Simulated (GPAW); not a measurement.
Records of electronic-structure calculations.

```cif
data_au
_symmetry_space_group_name_H-M 'P 1'
_symmetry_Int_Tables_number 1
_cell_length_a 2.8850
_cell_length_b 2.8850
_cell_length_c 30.2800
_cell_angle_alpha 90.000
_cell_angle_beta 90.000
_cell_angle_gamma 90.000
_cell_volume 252.03
loop_
_atom_site_label
_atom_site_type_symbol
_atom_site_fract_x
_atom_site_fract_y
_atom_site_fract_z
_atom_site_occupancy
Au1 Au 0.50000 0.50000 0.26420 1
Au2 Au 0.00000 0.00000 0.33157 1
Au3 Au 0.50000 0.50000 0.39894 1
Au4 Au 0.00000 0.00000 0.46631 1
Au5 Au 0.50000 0.50000 0.53806 1
Au6 Au 0.00000 0.00000 0.60976 1
Au7 Au 0.50000 0.50000 0.68103 1
Au8 Au 0.00000 0.00000 0.75172 1
_calc_subject 'Screening of a field by a 8-layer slab of Au(100)'
_calc_method 'GPAW, PAW setups; slab in vacuum (and 2 further levels or steps)'
_calc_program 'GPAW 26.7.0'
_calc_settings_of_one_run 'mode pw, cutoff 400 eV, PBE, k mesh (11, 11), fermi-dirac smearing, smearing width 0.1 eV, nbands 160, dipole on, probe 5.8 Å'
_calc_cost '9 runs, 3.7 h in all on 1 thread of Arm Neoverse V2, shared host (the runs of this entry)'
_calc_notes 'The measured value for this face is 5.22 eV (as compiled in ”Properties of real metallic surfaces: Effects of density functional semilocality and van der Waals nonlocality”, 2017, arxiv:1702.08515); the relaxed upper face lies 0.077 eV under it with PBE. Measured work functions scatter by a tenth of an eV or more between methods. The clean face reconstructs (W and Mo (100) only when cold), while this slab is an unreconstructed 1×1 cell, so the two are not the same surface. The in-plane lattice was kept as typed, which isn’t the functional’s own and leaves some strain; spin-orbit coupling and temperature are left out.'
_calc_work_function_upper_and_lower_face '5.143 and 5.092 eV'
_calc_dipole_along_the_normal '-0.00303 e Å'
_calc_induced_dipole_per_field '0.811 e Å per V/Å'
_calc_out_of_plane_polarisability_per_area_alpha_eps_0_a '17.6 Å'
```

[Logs are printed without paths, hosts, clocks, repeated set-up lines and the standing remarks that a program may print on its own settings, such as how far it seeks lower states.]

[Hosts, paths, dates, database ids (printed as entryN), source tags and the programs' standing remarks are cut or masked in the printed files.]
